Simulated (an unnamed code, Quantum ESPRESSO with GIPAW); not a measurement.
# Solid-state NMR of SiO2 by GIPAW

Wanted: NMR shieldings and quadrupolar couplings for each site of SiO2.

Main program and level: Quantum ESPRESSO with GIPAW 8.0dev (patched build); DFT, PBEsol, plane-wave PAW (pslibrary 1.0.0 recipes), scalar-relativistic, GIPAW; a patched development version of the program.

## (1) Starting point

The structure is orthorhombic, space group Pmma (No. 51). Conventional cell: a = 5.238 Å, b = 7.441 Å, c = 8.123 Å, α = 90.00°, β = 90.00°, γ = 90.00°. Nearest to Si lie 4 O at 1.60 to 1.61 Å. Si has 4 O at 1.61 Å nearest. Nearest to O lie 2 Si at 1.60 Å. Nearest to O lie 2 Si at 1.61 Å. Nearest to O lie 2 Si at 1.61 Å. Farther neighbours and most contacts between anions are not listed.

The cell is a computed entry of the Materials Project; it need not be the form that is stable at ambient conditions.

This structure had its atoms relaxed beforehand (DFT, PBEsol, plane-wave PAW (pslibrary 1.0.0 recipes), Quantum ESPRESSO with GIPAW), starting from the database entry, since shieldings follow bond lengths closely.

## (2) Self-consistent run

First the ground state. The response equations take the occupied wavefunctions as exact, so conv_thr is set much tighter than for an energy. No empty states are asked for: the response is solved without them. The mesh has a spacing of 0.43 Å⁻¹ at most. The PAW files were made with ld1.x from the pslibrary 1.0.0 recipes, with GIPAW reconstruction switched on.

scf.in reads:

```
&control
  calculation = 'scf'
  prefix = 'x'
  outdir = './tmp/'
  pseudo_dir = './'
/
&system
  ibrav = 0
  nat = 18
  ntyp = 2
  ecutwfc = 55
  ecutrho = 330
  nbnd = 48
/
&electrons
  conv_thr = 1.0d-10
  mixing_beta = 0.7
  electron_maxstep = 100
/
ATOMIC_SPECIES
  Si 28.085 Si.pbesol-n-kjpaw_psl.1.0.0-gipaw.UPF
  O 15.999 O.pbesol-n-kjpaw_psl.1.0.0-gipaw.UPF
CELL_PARAMETERS angstrom
  5.23827461 0.00000000 0.00000000
  0.00000000 7.44058448 0.00000000
  0.00000000 0.00000000 8.12286306
ATOMIC_POSITIONS crystal
  Si 0.75000000 0.50000000 0.61337116
  Si 0.25000000 0.50000000 0.38662884
  Si 0.25000000 0.78800443 0.10495123
  Si 0.75000000 0.21199557 0.89504877
  Si 0.75000000 0.78800443 0.89504877
  Si 0.25000000 0.21199557 0.10495123
  O 0.00000000 0.50000000 0.50000000
  O 0.50000000 0.50000000 0.50000000
  O 0.25000000 0.68034440 0.27628506
  O 0.75000000 0.31965560 0.72371494
  O 0.75000000 0.68034440 0.72371494
  O 0.25000000 0.31965560 0.27628506
  O 0.75000000 0.00000000 0.85278765
  O 0.25000000 0.00000000 0.14721235
  O 0.50000000 0.26639984 0.00000000
  O -0.00000000 0.73360016 0.00000000
  O 0.50000000 0.73360016 -0.00000000
  O -0.00000000 0.26639984 -0.00000000
K_POINTS automatic
  3 2 2 1 1 1
```

On the command line:

```console
mpirun -np 4 pw.x -nk 4 -in scf.in > scf.out
```

What it wrote:

```text
using ibrav=0 with symmetry is DISCOURAGED, use correct ibrav instead

     suboptimal parallelization: some nodes have no k-points

     bravais-lattice index     =            0
     lattice parameter (alat)  =       9.8989  a.u.
     unit-cell volume          =    2136.4909 (a.u.)^3
     number of atoms/cell      =           18
     number of atomic types    =            2
     number of electrons       =        96.00
     number of Kohn-Sham states=           48
     kinetic-energy cutoff     =      55.0000  Ry
     charge density cutoff     =     330.0000  Ry
     scf convergence threshold =      1.0E-10
     mixing beta               =       0.7000
     number of iterations used =            8  plain     mixing
     Exchange-correlation= SLA-PW-PSX-PSC
                           (   1   4  10   8   0   0   0)
[...]
Si                4.00    28.08500     Si( 1.00)
     O                 6.00    15.99900     O ( 1.00)

      8 Sym. Ops., with inversion, found ( 4 have fractional translation)
[...]
number of k points=     2
[...]
Dense  grid:   216305 G-vectors     FFT dimensions: (  60,  81,  90)

     Smooth grid:   117777 G-vectors     FFT dimensions: (  48,  72,  75)

     Check: negative core charge=   -0.000003

     Initial potential from superposition of free atoms

     starting charge      95.9967, renormalised to      96.0000
     Starting wfcs are   72 randomized atomic wfcs

     Self-consistent Calculation

     iteration #  1     ecut=    55.00 Ry     beta= 0.70
     Davidson diagonalization with overlap
     ethr =  1.00E-02,  avg # of iterations =  2.0

     total energy              =    -765.66455073 Ry
     estimated scf accuracy    <       5.72802223 Ry

     iteration #  2     ecut=    55.00 Ry     beta= 0.70
     Davidson diagonalization with overlap
     ethr =  5.97E-03,  avg # of iterations =  6.0

     total energy              =    -769.26558056 Ry
     estimated scf accuracy    <       1.97087852 Ry

     iteration #  3     ecut=    55.00 Ry     beta= 0.70
     Davidson diagonalization with overlap
     ethr =  2.05E-03,  avg # of iterations =  4.0

     total energy              =    -769.27381200 Ry
     estimated scf accuracy    <       0.61870209 Ry

[...]
negative rho (up, down):  5.076E-07 0.000E+00

[...]
negative rho (up, down):  1.588E-06 0.000E+00

[...]
negative rho (up, down):  7.904E-07 0.000E+00

[...]
total energy              =    -769.77395370 Ry
[...]
iteration # 24     ecut=    55.00 Ry     beta= 0.70
     Davidson diagonalization with overlap
     ethr =  1.03E-12,  avg # of iterations =  2.0

     negative rho (up, down):  1.028E-06 0.000E+00

     total energy              =    -769.77395370 Ry
     estimated scf accuracy    <          3.2E-10 Ry

     iteration # 25     ecut=    55.00 Ry     beta= 0.70
     Davidson diagonalization with overlap
     ethr =  3.34E-13,  avg # of iterations =  6.0

     negative rho (up, down):  1.028E-06 0.000E+00

     End of self-consistent calculation
     [one-electron energies left out]

!    total energy              =    -769.77395370 Ry
     total all-electron energy =     -5276.414418 Ry
     estimated scf accuracy    <          8.4E-11 Ry

     The total energy is the sum of the following terms:
     one-electron contribution =    -416.55923652 Ry
     hartree contribution      =     252.25964440 Ry
     xc contribution           =    -127.31366603 Ry
     ewald contribution        =    -160.81115308 Ry
     one-center paw contrib.   =    -317.34954247 Ry

     convergence has been achieved in  25 iterations
[...]
JOB DONE.
```

It took 2.1 min on 4 MPI ranks of Arm Neoverse V1, shared host; peak memory 1.6 GiB; 8.5 min of CPU time.

It converged in 25 cycles to an estimated accuracy of 8e-11 Ry, on 2 irreducible k-points.

## (3) GIPAW: job nmr

The job finds the current that a weak uniform field induces (applied as a long wave, q_gipaw) and the field that this current makes at each nucleus. On atoms with p or d valence electrons much of the paramagnetic part arises close to the nucleus, where the PAW partial waves rebuild the true states. pawproj makes the reconstruction use the PAW data sets' own projectors.

nmr.in reads:

```
&inputgipaw
  job = 'nmr'
  prefix = 'x'
  tmp_dir = './tmp/'
  restart_mode = 'from_scratch'
  verbosity = 'low'
  q_gipaw = 0.01
  spline_ps = .true.
  conv_threshold = 1.0d-11
  use_nmr_macroscopic_shape = .false.
  pawproj(1) = .true.
  pawproj(2) = .true.
/
```

On the command line:

```console
mpirun -np 4 gipaw.x -in nmr.in > nmr.out
```

What it wrote:

```text
[banner, memory and clock lines left out]
[a note of our patched build left out]

     Parallelizing q-star over 1 images

     IMPORTANT: XC functional enforced from input :
     Exchange-correlation= PBESOL
                           (   1   4  10   8   0   0   0)
     Any further DFT definition will be discarded
     Please, verify this is what you really want

     Check: negative core charge=   -0.000003

     negative rho (up, down):  1.028E-06 0.000E+00
[...]
alpha_pv=     38.2716 eV

     spline_ps is .false., expect some extrapolation errors

     q-space interpolation up to    66.00 Rydberg

     GIPAW job: nmr
     NMR macroscopic correction: no
[...]
Computing the magnetic susceptibility     isolve=0    ethr=  0.1000E-10
     Starting from scratch
     k-point #    1 of     2      pool #  1    cpu time:       2.0
[...]
End of magnetic susceptibility calculation

     f-sum rule (1st term):
           -90.3195          0.0000          0.0000
             0.0000        -90.3609          0.0000
             0.0000          0.0000        -90.3805

     f-sum rule (2nd term):
            -2.0774          0.0000          0.0000
             0.0000         -2.0760          0.0000
             0.0000          0.0000         -2.0772

     f-sum rule (should be   -92.4527):
           -92.3969          0.0000          0.0000
             0.0000        -92.4369          0.0000
             0.0000          0.0000        -92.4577

[... susceptibilities left out ...]
     Contributions to the NMR chemical shifts: -------------------------------

     Macroscopic shape contribution in ppm:                    0.00
             0.0000          0.0000          0.0000
             0.0000          0.0000          0.0000
             0.0000          0.0000          0.0000

     Core contribution in ppm:

     Atom  1  Si  pos: (  0.750000  0.710213  0.951140)  core sigma:         836.91
     Atom  2  Si  pos: (  0.250000  0.710213  0.599536)  core sigma:         836.91
     Atom  3  Si  pos: (  0.250000  1.119302  0.162745)  core sigma:         836.91
     Atom  4  Si  pos: (  0.750000  0.301124  1.387930)  core sigma:         836.91
     Atom  5  Si  pos: (  0.750000  1.119302  1.387930)  core sigma:         836.91
     Atom  6  Si  pos: (  0.250000  0.301124  0.162745)  core sigma:         836.91
     Atom  7  O   pos: (  0.000000  0.710213  0.775338)  core sigma:         270.50
     Atom  8  O   pos: (  0.500000  0.710213  0.775338)  core sigma:         270.50
     Atom  9  O   pos: (  0.250000  0.966379  0.428428)  core sigma:         270.50
     Atom 10  O   pos: (  0.750000  0.454047  1.122247)  core sigma:         270.50
     Atom 11  O   pos: (  0.750000  0.966379  1.122247)  core sigma:         270.50
     Atom 12  O   pos: (  0.250000  0.454047  0.428428)  core sigma:         270.50
     Atom 13  O   pos: (  0.750000  0.000000  1.322397)  core sigma:         270.50
     Atom 14  O   pos: (  0.250000  0.000000  0.228279)  core sigma:         270.50
     Atom 15  O   pos: (  0.500000  0.378401  0.000000)  core sigma:         270.50
     Atom 16  O   pos: (  0.000000  1.042025  0.000000)  core sigma:         270.50
     Atom 17  O   pos: (  0.500000  1.042025  0.000000)  core sigma:         270.50
     Atom 18  O   pos: (  0.000000  0.378401  0.000000)  core sigma:         270.50

     Bare contribution in ppm:

     Atom  1  Si  pos: (  0.750000  0.710213  0.951140)  bare sigma:         -24.38
[...]
Atom  2  Si  pos: (  0.250000  0.710213  0.599536)  bare sigma:         -24.38
[...]
Atom  3  Si  pos: (  0.250000  1.119302  0.162745)  bare sigma:         -24.75
[...]
Atom  4  Si  pos: (  0.750000  0.301124  1.387930)  bare sigma:         -24.75
[...]
Atom  5  Si  pos: (  0.750000  1.119302  1.387930)  bare sigma:         -24.75
[...]
Atom  6  Si  pos: (  0.250000  0.301124  0.162745)  bare sigma:         -24.75
[...]
Atom  7  O   pos: (  0.000000  0.710213  0.775338)  bare sigma:          64.74
[...]
Atom  8  O   pos: (  0.500000  0.710213  0.775338)  bare sigma:          64.74
[...]
Atom  9  O   pos: (  0.250000  0.966379  0.428428)  bare sigma:          63.66
[...]
Atom 10  O   pos: (  0.750000  0.454047  1.122247)  bare sigma:          63.66
[...]
Atom 11  O   pos: (  0.750000  0.966379  1.122247)  bare sigma:          63.66
[...]
Atom 12  O   pos: (  0.250000  0.454047  0.428428)  bare sigma:          63.66
[...]
Atom 13  O   pos: (  0.750000  0.000000  1.322397)  bare sigma:          62.34
[...]
Atom 14  O   pos: (  0.250000  0.000000  0.228279)  bare sigma:          62.34
[...]
Atom 15  O   pos: (  0.500000  0.378401  0.000000)  bare sigma:          61.28
[...]
Atom 16  O   pos: (  0.000000  1.042025  0.000000)  bare sigma:          61.28
[...]
Atom 17  O   pos: (  0.500000  1.042025  0.000000)  bare sigma:          61.28
[...]
Atom 11  O   pos: (  0.750000  0.966379  1.122247)  para_oo sigma:          -2.23
[...]
Atom 12  O   pos: (  0.250000  0.454047  0.428428)  para_oo sigma:          -2.23
[...]
Atom 13  O   pos: (  0.750000  0.000000  1.322397)  para_oo sigma:          -2.13
[...]
Atom 14  O   pos: (  0.250000  0.000000  0.228279)  para_oo sigma:          -2.13
[...]
Atom 15  O   pos: (  0.500000  0.378401  0.000000)  para_oo sigma:          -2.19
[...]
Atom 16  O   pos: (  0.000000  1.042025  0.000000)  para_oo sigma:          -2.19
[...]
Atom 17  O   pos: (  0.500000  1.042025  0.000000)  para_oo sigma:          -2.19
[...]
Atom 18  O   pos: (  0.000000  0.378401  0.000000)  para_oo sigma:          -2.19
[...]
Paramagnetic US L_R Q_R contribution in ppm:

     Atom  1  Si  pos: (  0.750000  0.710213  0.951140)  para_lq sigma:           2.75
[...]
Atom  2  Si  pos: (  0.250000  0.710213  0.599536)  para_lq sigma:           2.75
[...]
Atom  3  Si  pos: (  0.250000  1.119302  0.162745)  para_lq sigma:           2.46
[...]
Atom  4  Si  pos: (  0.750000  0.301124  1.387930)  para_lq sigma:           2.46
[...]
Atom  5  Si  pos: (  0.750000  1.119302  1.387930)  para_lq sigma:           2.46
[...]
Atom  6  Si  pos: (  0.250000  0.301124  0.162745)  para_lq sigma:           2.46
[...]
Atom  7  O   pos: (  0.000000  0.710213  0.775338)  para_lq sigma:        -201.77
[...]
Atom  8  O   pos: (  0.500000  0.710213  0.775338)  para_lq sigma:        -201.77
[...]
Atom  9  O   pos: (  0.250000  0.966379  0.428428)  para_lq sigma:        -202.15
[...]
Atom 10  O   pos: (  0.750000  0.454047  1.122247)  para_lq sigma:        -202.15
[...]
Atom 11  O   pos: (  0.750000  0.966379  1.122247)  para_lq sigma:        -202.15
[...]
Atom 12  O   pos: (  0.250000  0.454047  0.428428)  para_lq sigma:        -202.15
[...]
Atom 13  O   pos: (  0.750000  0.000000  1.322397)  para_lq sigma:        -202.91
[...]
Atom 14  O   pos: (  0.250000  0.000000  0.228279)  para_lq sigma:        -202.91
[...]
Atom 15  O   pos: (  0.500000  0.378401  0.000000)  para_lq sigma:        -202.76
[...]
Atom 16  O   pos: (  0.000000  1.042025  0.000000)  para_lq sigma:        -202.76
[...]
Atom 17  O   pos: (  0.500000  1.042025  0.000000)  para_lq sigma:        -202.76
[...]
Atom 18  O   pos: (  0.000000  0.378401  0.000000)  para_lq sigma:        -202.76
[...]
Total NMR chemical shifts in ppm: ---------------------------------------
     (adopting the Simpson convention for anisotropy and asymmetry)-----------

     Atom  1  Si  pos: (  0.750000  0.710213  0.951140)  Total sigma:         446.79
           452.1573         -0.0000          0.0000
            -0.0000        442.9227          0.0000
             0.0000          0.0000        445.2857

     Si      1    anisotropy:      8.05    eta:    0.4401
[...]
Atom  2  Si  pos: (  0.250000  0.710213  0.599536)  Total sigma:         446.79
[... its tensor is left out ...]
     Atom  3  Si  pos: (  0.250000  1.119302  0.162745)  Total sigma:         439.41
           436.1790         -0.0000         -0.0000
             0.0000        437.4169        -11.4332
            -0.0000         -0.7659        444.6359

     Si      3    anisotropy:     13.05    eta:    0.2574
[...]
Atom  4  Si  pos: (  0.750000  0.301124  1.387930)  Total sigma:         439.41
[... its tensor is left out ...]
     Atom  5  Si  pos: (  0.750000  1.119302  1.387930)  Total sigma:         439.41
[... its tensor is left out ...]
     Atom  6  Si  pos: (  0.250000  0.301124  0.162745)  Total sigma:         439.41
[... its tensor is left out ...]
     Atom  7  O   pos: (  0.000000  0.710213  0.775338)  Total sigma:         221.65
           255.2497          0.0000        -46.1344
             0.0000        185.8967          0.0000
           -46.0523         -0.0000        223.8182

     O       7    anisotropy:     99.87    eta:    0.0742
[...]
Atom  8  O   pos: (  0.500000  0.710213  0.775338)  Total sigma:         221.65
[... its tensor is left out ...]
     Atom  9  O   pos: (  0.250000  0.966379  0.428428)  Total sigma:         217.83
           185.7715         -0.0000         -0.0000
            -0.0000        230.5183        -45.6361
             0.0000        -46.0991        237.1916

     O       9    anisotropy:     93.02    eta:    0.0338
[...]
Atom 10  O   pos: (  0.750000  0.454047  1.122247)  Total sigma:         217.83
[... its tensor is left out ...]
     Atom 11  O   pos: (  0.750000  0.966379  1.122247)  Total sigma:         217.83
[... its tensor is left out ...]
     Atom 12  O   pos: (  0.250000  0.454047  0.428428)  Total sigma:         217.83
[... its tensor is left out ...]
     Atom 13  O   pos: (  0.750000  0.000000  1.322397)  Total sigma:         213.42
           184.3722         -0.0000         -0.0000
             0.0000        269.9231          0.0000
            -0.0000          0.0000        185.9589

     O      13    anisotropy:     84.76    eta:    0.0281
[...]
Atom 14  O   pos: (  0.250000  0.000000  0.228279)  Total sigma:         213.42
[... its tensor is left out ...]
     Atom 15  O   pos: (  0.500000  0.378401  0.000000)  Total sigma:         210.07
           240.6362          0.0000        -40.6987
            -0.0000        184.0535         -0.0000
           -40.4930         -0.0000        205.5284

     O      15    anisotropy:     85.86    eta:    0.0908
[...]
Atom 16  O   pos: (  0.000000  1.042025  0.000000)  Total sigma:         210.07
[... its tensor is left out ...]
     Atom 17  O   pos: (  0.500000  1.042025  0.000000)  Total sigma:         210.07
[... its tensor is left out ...]
     Atom 18  O   pos: (  0.000000  0.378401  0.000000)  Total sigma:         210.07
[... its tensor is left out ...]
```

It took 6 min on 4 MPI ranks; peak memory 0.91 GiB.

The f-sum rule is met to 0.056 of 92.5 (0.06 %). Converged shieldings require that this miss be small, but a small miss does not prove them.

From the symmetric part of each tensor, with principal values σ11 ≤ σ22 ≤ σ33: σ_iso is their mean, the span is σ33 − σ11 and the skew 3(σ_iso − σ22)/span. (gipaw.x prints an anisotropy in another convention.)

```tsv
site	atom no.	atoms in cell	σ_iso (ppm)	span (ppm)	skew
Si(1)	1	2	446.8	9.2	0.49
Si(2)	3	4	439.4	14.2	0.68
O(1)	7	2	221.7	102.3	0.90
O(2)	9	4	217.8	94.1	0.96
O(3)	13	2	213.4	85.6	0.96
O(4)	15	4	210.1	88.5	0.88
```

The macroscopic shape term is switched off. For a spherical sample the valence susceptibility of this run would add about 6 ppm to every site, a rough estimate, since the susceptibility converges slowly and lacks part of the PAW terms. Differences within the crystal don't depend on it, but shieldings of different compounds can't be compared to better than a few ppm without it.

In this run the largest span is that of O(1) (site symmetry 2/m), with principal values 185.9, 190.8 and 288.2 ppm.

How the isotropic values are made up (ppm). The core part is that of the free atom's core; bare is the current of the smooth valence states; the last two are what the PAW spheres add to the diamagnetic and the paramagnetic current:

```tsv
site	core	bare	reconstruction, dia	reconstruction, para
Si(1)	836.9	-24.4	1.9	-367.6
Si(2)	836.9	-24.7	1.9	-374.6
O(1)	270.5	64.7	18.8	-132.4
O(2)	270.5	63.7	18.6	-135.0
O(3)	270.5	62.3	18.6	-138.0
O(4)	270.5	61.3	18.6	-140.3
```

(Continued in part 2 of 2.)

[Banner, clock, file and message-heading lines were taken out of the pw.x and gipaw.x logs.]

[Logs are printed without paths, hosts, clocks, repeated set-up lines and the standing remarks that a program may print on its own settings, such as how far it seeks lower states.]

[Hosts, paths, dates, database ids (printed as entryN), source tags and the programs' standing remarks are cut or masked in the printed files.]

[Where no reference line passes its bar on scatter, no shift is given, so a measured shift of this compound may stand uncompared.]
